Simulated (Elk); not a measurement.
**TiB: optical spectrum from first principles**

Aim: the dielectric function of TiB, and the optical constants that follow from it. The cell comes from an older database entry, whose edges can differ from later determinations, mostly by under a per cent.

Calculated with Elk 11.2.3 (patched build); DFT, LDA, all-electron APW+lo, Dirac cores, scalar-relativistic bands, independent-particle optical response without local fields.

The database entry behind the starting cell is an old determination (1949), so it need not match the best structure at ambient conditions.

### 1. Starting point

The structure is cubic, space group F-43m (No. 216). The conventional cell has a = 4.202 Å, b = 4.202 Å, c = 4.202 Å, α = 90.00°, β = 90.00°, γ = 90.00°. Nearest to Ti lie 4 B at 1.82 Å. Nearest to B lie 4 Ti at 1.82 Å. Farther neighbours are not listed.

### 2. Ground state

First the ground state: is it a metal or has it a gap?

This step: DFT, LDA, all-electron APW+lo, Dirac cores, scalar-relativistic bands, ground state (Elk 11.2.3 (patched build)).

elk.in reads:

```
tasks
  0
  120

xctype
  3

nempty
  14

lorbcnd
  .true.

rgkmax
  7.0

swidth
  0.0018375

maxscl
  100

epsengy
  1e-05

sppath
  './'

avec
  0.000000000000 3.970314587839 3.970314587839
  3.970314587839 0.000000000000 3.970314587839
  3.970314587839 3.970314587839 0.000000000000

atoms
  2
  'Ti.in'
  1
  0.750000000000 0.750000000000 0.750000000000   0.000 0.000 0.000
  'B.in'
  1
  0.000000000000 0.000000000000 0.000000000000   0.000 0.000 0.000

ngridk
  10 10 10
```

Launch:

```
> OMP_NUM_THREADS=2 elk
```

Numbers of over 12 decimals in the logs are rounded to 6 here.

Output:

```text
┌─────────────────────────┐
│ Elk code version 11.2.3 │
└─────────────────────────┘

All units are atomic (Hartree, Bohr, etc.)

┌─────────────────────────────────────────────────┐
│ Ground-state run starting from atomic densities │
└─────────────────────────────────────────────────┘

Lattice vectors :
   0.000000000       3.970314588       3.970314588
   3.970314588       0.000000000       3.970314588
   3.970314588       3.970314588       0.000000000

Reciprocal lattice vectors :
 -0.7912704608      0.7912704608      0.7912704608
  0.7912704608     -0.7912704608      0.7912704608
  0.7912704608      0.7912704608     -0.7912704608

Unit cell volume      :    125.1712975
Brillouin zone volume :    1.981686045

Muffin-tin inner radius fraction :   0.1000000000E-01

Nuclei treated as point charges

Species : 1 (Ti)
 parameters loaded from : Ti.in
 name : titanium
 nuclear charge    :   -22.00000000
 electronic charge :    22.00000000
 atomic mass :    87256.20317
 muffin-tin radius :    1.936224739
 number of radial points in muffin-tin :    497
 inner part over the whole radius :   0.9699576150E-02
 number on inner part of muffin-tin    :    347
 approximate nuclear radius :   0.6805665174E-04
 number of mesh points to nuclear radius :    165
 atomic positions (lattice), magnetic fields (Cartesian) :
  1 :   0.00000000  0.00000000  0.00000000    0.00000000  0.00000000  0.00000000

Species : 2 (B)
 parameters loaded from : B.in
 name : boron
 nuclear charge    :   -5.000000000
 electronic charge :    5.000000000
 atomic mass :    19707.24742
 muffin-tin radius :    1.452168555
 number of radial points in muffin-tin :    297
 inner part over the whole radius :   0.9678160577E-02
 number on inner part of muffin-tin    :    201
 approximate nuclear radius :   0.4534157419E-04
 number of mesh points to nuclear radius :     82
 atomic positions (lattice), magnetic fields (Cartesian) :
  1 :   0.25000000  0.25000000  0.25000000    0.00000000  0.00000000  0.00000000

Total number of atoms per unit cell :    2
Total muffin-tin volume :    43.23319406
 ratio of muffin-tin to unit cell volume :   0.3453922339

Spin treatment :
 spin-unpolarised

Number of Bravais lattice symmetries :   48
Number of crystal symmetries         :   24
Crystal has no inversion symmetry
Complex Hermitian eigensolver will be used

k-point grid :     10    10    10
k-point offset :    0.000000000       0.000000000       0.000000000
k-point set is reduced with full crystal symmetry group
Total number of k-points :       73

Muffin-tin radius times maximum |G+k| :    7.000000000
 using average radius
Maximum |G+k| for APW functions       :    4.131751773
Maximum (1/2)|G+k|²                   :    8.535686356
Maximum |G| for potential and density :    12.00000000
Constant for pseudocharge density :    6
 order of it for each species :   13  13
 order of it for pair densities of each species (exact exchange by exxq0 0: 13) :   13   5
Radial integration step length :    1

G-vector grid sizes :     24    24    24
Number of G-vectors :     3695

Maximum angular momentum used for
 APW functions            :    8
 outer part of muffin-tin :    6
 inner part of muffin-tin :    2

Total nuclear charge    :   -27.00000000
Total core charge       :    12.00000000
Total valence charge    :    15.00000000
Total excess charge     :    0.000000000
Total electronic charge :    27.00000000

Effective Wigner radius, rₛ :    1.034389556

Number of empty states         :     28
Total number of valence states :     36
Total number of core states    :     12

Conduction state local-orbitals added automatically
Third-order local-orbitals added for an l without core states : F
Total number of local-orbitals :    115

Exchange-correlation functional :      3     0     0
 Perdew-Wang/Ceperley-Alder, Phys. Rev. B 45, 13244 (1992)
 gradient requirement :    0
 local density approximation (LDA)

Smearing type :    3
 Fermi-Dirac
Smearing width :   0.1837500000E-02
Effective electronic temperature (K) :    580.2366081

Mixing type :    3
 Broyden mixing, J. Phys. A: Math. Gen. 17, L317 (1984)

Kohn-Sham potential initialised from atomic data

┌──────────────────────────────┐
│ Self-consistent loop started │
└──────────────────────────────┘

┌─────────────────┐
│ Loop number : 1 │
└─────────────────┘

Energies :
 Fermi                       :     0.296674
 sum of occupied eigenvalues :     -505.90944510625
 electron kinetic            :      883.51914530104
 core electron kinetic       :      811.56635821050
 Coulomb                     :     -1715.9499244401
 Coulomb potential           :     -1331.4433881533
 nuclear-nuclear             :     -158.05558441432
 electron-nuclear            :     -1788.4540826614
 Hartree                     :      230.55974263567
 Madelung                    :     -1050.2282303634
 xc potential                :     -57.985202254004
 exchange                    :     -42.248793546712
 correlation                 :     -2.139741
 electron entropic           :    -0.48203160313575E-03
 total energy                :     -876.81979592425

Density of states at Fermi energy :    45.63984393
 (states/Hartree/unit cell)

Estimated indirect band gap :   0.1527282618E-02
 from k-point 64 to k-point 63
Estimated direct band gap   :   0.8187994163E-02
 at k-point 29

Charges :
 core                        :    12.00000000
 valence                     :    15.00000000
 interstitial                :    3.573231335
 muffin-tins (core leakage)
  species : 1 (Ti)
   atom 1                    :    19.51972372     ( -0.3221004375E-05)
  species : 2 (B)
   atom 1                    :    3.907044942     (  0.8320127044E-03)
 total in muffin-tins        :    23.42676867
 total calculated charge     :    26.99998559
 total charge                :    27.00000000
 error                       :   0.1441264294E-04

┌─────────────────┐
│ Loop number : 2 │
└─────────────────┘

Energies :
 Fermi                       :     0.297971
 sum of occupied eigenvalues :     -505.91190262116
 electron kinetic            :      883.44148680695
 core electron kinetic       :      811.51307557698
 Coulomb                     :     -1715.9996107869
 Coulomb potential           :     -1331.4089771248
 nuclear-nuclear             :     -158.05558441432
 electron-nuclear            :     -1788.5896164193
 Hartree                     :      230.64559004671
 Madelung                    :     -1050.2951222245
 xc potential                :     -57.944412303345
 exchange                    :     -42.252096147463
 correlation                 :     -2.139818
 electron entropic           :    -0.47700443553389E-03
 total energy                :     -876.95051525041

Density of states at Fermi energy :    45.05784778
 (states/Hartree/unit cell)

Estimated indirect band gap :   0.1424055411E-02
 from k-point 64 to k-point 63
Estimated direct band gap   :   0.8329591279E-02
 at k-point 46

Charges :
 core                        :    12.00000000
 valence                     :    15.00000000
 interstitial                :    3.572835197
 muffin-tins (core leakage)
  species : 1 (Ti)
   atom 1                    :    19.53001840     ( -0.3221131710E-05)
  species : 2 (B)
   atom 1                    :    3.897146403     (  0.8329986594E-03)
 total in muffin-tins        :    23.42716480
 total calculated charge     :    26.99998142
 total charge                :    27.00000000
 error                       :   0.1858181403E-04

RMS change in Kohn-Sham potential (target) :   0.2434311784     (  0.1000000000E-05)
Absolute change in total energy (target)   :   0.1307193262     (  0.1000000000E-04)

[... 12 loops left out ...]

┌──────────────────┐
│ Loop number : 15 │
└──────────────────┘

Energies :
 Fermi                       :     0.416358
 sum of occupied eigenvalues :     -503.58742083446
 electron kinetic            :      885.28107732226
 core electron kinetic       :      811.62792566084
 Coulomb                     :     -1717.2808891647
 Coulomb potential           :     -1330.0440044452
 nuclear-nuclear             :     -158.05558441432
 electron-nuclear            :     -1792.5797289909
 Hartree                     :      233.35442424055
 Madelung                    :     -1052.2588869421
 xc potential                :     -58.824493711487
 exchange                    :     -42.342385756237
 correlation                 :     -2.141586
 electron entropic           :    -0.15687282888701E-03
 total energy                :     -876.48394032136

Density of states at Fermi energy :    10.97294489
 (states/Hartree/unit cell)

Estimated indirect band gap :   0.7233522102E-02
 from k-point 28 to k-point 73
Estimated direct band gap   :   0.1965092730E-01
 at k-point 29

Charges :
 core                        :    12.00000000
 valence                     :    15.00000000
 interstitial                :    3.616098237
 muffin-tins (core leakage)
  species : 1 (Ti)
   atom 1                    :    19.88403047     ( -0.3224423461E-05)
  species : 2 (B)
   atom 1                    :    3.499871289     (  0.8609446809E-03)
 total in muffin-tins        :    23.38390176
 total calculated charge     :    26.99974461
 total charge                :    27.00000000
 error                       :   0.2553948458E-03

RMS change in Kohn-Sham potential (target) :   0.7986505819E-07 (  0.1000000000E-05)
Absolute change in total energy (target)   :   0.8111976399E-05 (  0.1000000000E-04)

Convergence targets achieved

┌──────────────────┐
│ Loop number : 16 │
└──────────────────┘

Energies :
 Fermi                       :     0.416358
 sum of occupied eigenvalues :     -503.58742166847
 electron kinetic            :      885.28107567444
 core electron kinetic       :      811.62792558211
 Coulomb                     :     -1717.2808881185
 Coulomb potential           :     -1330.0440034878
 nuclear-nuclear             :     -158.05558441432
 electron-nuclear            :     -1792.5797278365
 Hartree                     :      233.35442413226
 Madelung                    :     -1052.2588863747
 xc potential                :     -58.824493855118
 exchange                    :     -42.342385729793
 correlation                 :     -2.141586
 electron entropic           :    -0.15687292457369E-03
 total energy                :     -876.48394089754

Density of states at Fermi energy :    10.97294575
 (states/Hartree/unit cell)

Estimated indirect band gap :   0.7233527861E-02
 from k-point 28 to k-point 73
Estimated direct band gap   :   0.1965090285E-01
 at k-point 29

Charges :
 core                        :    12.00000000
 valence                     :    15.00000000
 interstitial                :    3.616098173
 muffin-tins (core leakage)
  species : 1 (Ti)
   atom 1                    :    19.88403064     ( -0.3224422533E-05)
  species : 2 (B)
   atom 1                    :    3.499871188     (  0.8609445840E-03)
 total in muffin-tins        :    23.38390183
 total calculated charge     :    26.99974461
 total charge                :    27.00000000
 error                       :   0.2553945083E-03

┌──────────────────────────────┐
│ Self-consistent loop stopped │
└──────────────────────────────┘

Warning : core states of species 2 leak from the muffin-tin :   0.8609445840E-03

Wrote STATE.OUT
```

It took 17 s on 2 threads of Intel Xeon Platinum 8488C (Sapphire Rapids), shared host; peak memory 0.06 GiB.

Numbers from this step:

```
total energy           : -876.5 Ha
Fermi energy           : 11.33 eV
DOS at the Fermi level : 0.4032 states/eV/cell
```

There are states at the Fermi level within the smearing, so the occupations stay smeared and the carriers get a Drude term.

[end of part 1 of 2]

[Machine, clock and banner lines and Python warnings are left out of the logs.]

[Logs are printed without paths, hosts, clocks, repeated set-up lines and the standing remarks that a program may print on its own settings, such as how far it seeks lower states.]

[Hosts, paths, dates, database ids (printed as entryN), source tags and the programs' standing remarks are cut or masked in the printed files.]
